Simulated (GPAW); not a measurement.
Computed results, one entry a study.

```cif
data_alas
_symmetry_space_group_name_H-M 'F-43m'
_symmetry_Int_Tables_number 216
_cell_length_a 5.6608
_cell_length_b 5.6608
_cell_length_c 5.6608
_cell_angle_alpha 90.000
_cell_angle_beta 90.000
_cell_angle_gamma 90.000
_cell_volume 181.40
loop_
_atom_site_label
_atom_site_type_symbol
_atom_site_symmetry_multiplicity
_atom_site_Wyckoff_symbol
_atom_site_fract_x
_atom_site_fract_y
_atom_site_fract_z
_atom_site_occupancy
As1 As 4 c 0.25000 0.25000 0.25000 1
Al1 Al 4 a 0.00000 0.00000 0.00000 1
_calc_subject 'AlAs: optical spectrum from first principles'
_calc_method 'DFT, PBE, plane-wave PAW (GPAW data sets), scalar-relativistic, RPA, optical limit'
_calc_program 'GPAW 26.7.0'
_calc_settings 'response mesh 11×11×11, line width 0.15 eV, local field cutoff 50 eV, cutoff 500 eV, RPA kernel'
_calc_cost '1 run, 3.6 s in all on 1 thread of Intel Xeon 6975P-C (Granite Rapids), shared host (the runs of this entry)'
_calc_notes 'Excitons and phonon-assisted transitions are missing; PBE gaps are as a rule too small, which pulls the onset down and ε∞ up. Distinct maxima of Im ε, read by a parabola through the highest points, lie at 4.25 eV (23) and 4.97 eV (14).'
_calc_electronic_dielectric_constant_eps_infinity_mean_over_x_y_and_z_by_symmetry_where_fewer_were_run_rpa '8.81'
_calc_main_peak_of_im_epsilon_first_axis '4.25 eV'
```

```cif
data_bp
_symmetry_space_group_name_H-M 'F-43m'
_symmetry_Int_Tables_number 216
_cell_length_a 4.5380
_cell_length_b 4.5380
_cell_length_c 4.5380
_cell_angle_alpha 90.000
_cell_angle_beta 90.000
_cell_angle_gamma 90.000
_cell_volume 93.45
loop_
_atom_site_label
_atom_site_type_symbol
_atom_site_symmetry_multiplicity
_atom_site_Wyckoff_symbol
_atom_site_fract_x
_atom_site_fract_y
_atom_site_fract_z
_atom_site_occupancy
P1 P 4 c 0.25000 0.25000 0.25000 1
B1 B 4 a 0.00000 0.00000 0.00000 1
_calc_subject 'How BP absorbs and reflects light'
_calc_method 'DFT, PBE, plane-wave PAW (GPAW data sets), scalar-relativistic, RPA, optical limit'
_calc_program 'GPAW 26.7.0'
_calc_settings 'response mesh 13×13×13, line width 0.15 eV, local field cutoff 50 eV, cutoff 500 eV, RPA kernel'
_calc_cost '1 run, 2.8 s in all on 1 thread of Intel Xeon 6975P-C (Granite Rapids), shared host (the runs of this entry)'
_calc_notes 'Excitons and phonon-assisted transitions are missing; PBE gaps are as a rule too small, which pulls the onset down and ε∞ up. Distinct maxima of Im ε, read by a parabola through the highest points, lie at 5.76 eV (30), 6.61 eV (24) and 8.90 eV (6.5).'
_calc_electronic_dielectric_constant_eps_infinity_mean_over_x_y_and_z_by_symmetry_where_fewer_were_run_rpa '8.94'
_calc_main_peak_of_im_epsilon_first_axis '5.76 eV'
```

[Machine, clock and banner lines and Python warnings are left out of the logs.]

[Logs are printed without paths, hosts, clocks, repeated set-up lines and the standing remarks that a program may print on its own settings, such as how far it seeks lower states.]

[Hosts, paths, dates, database ids (printed as entryN), source tags and the programs' standing remarks are cut or masked in the printed files.]
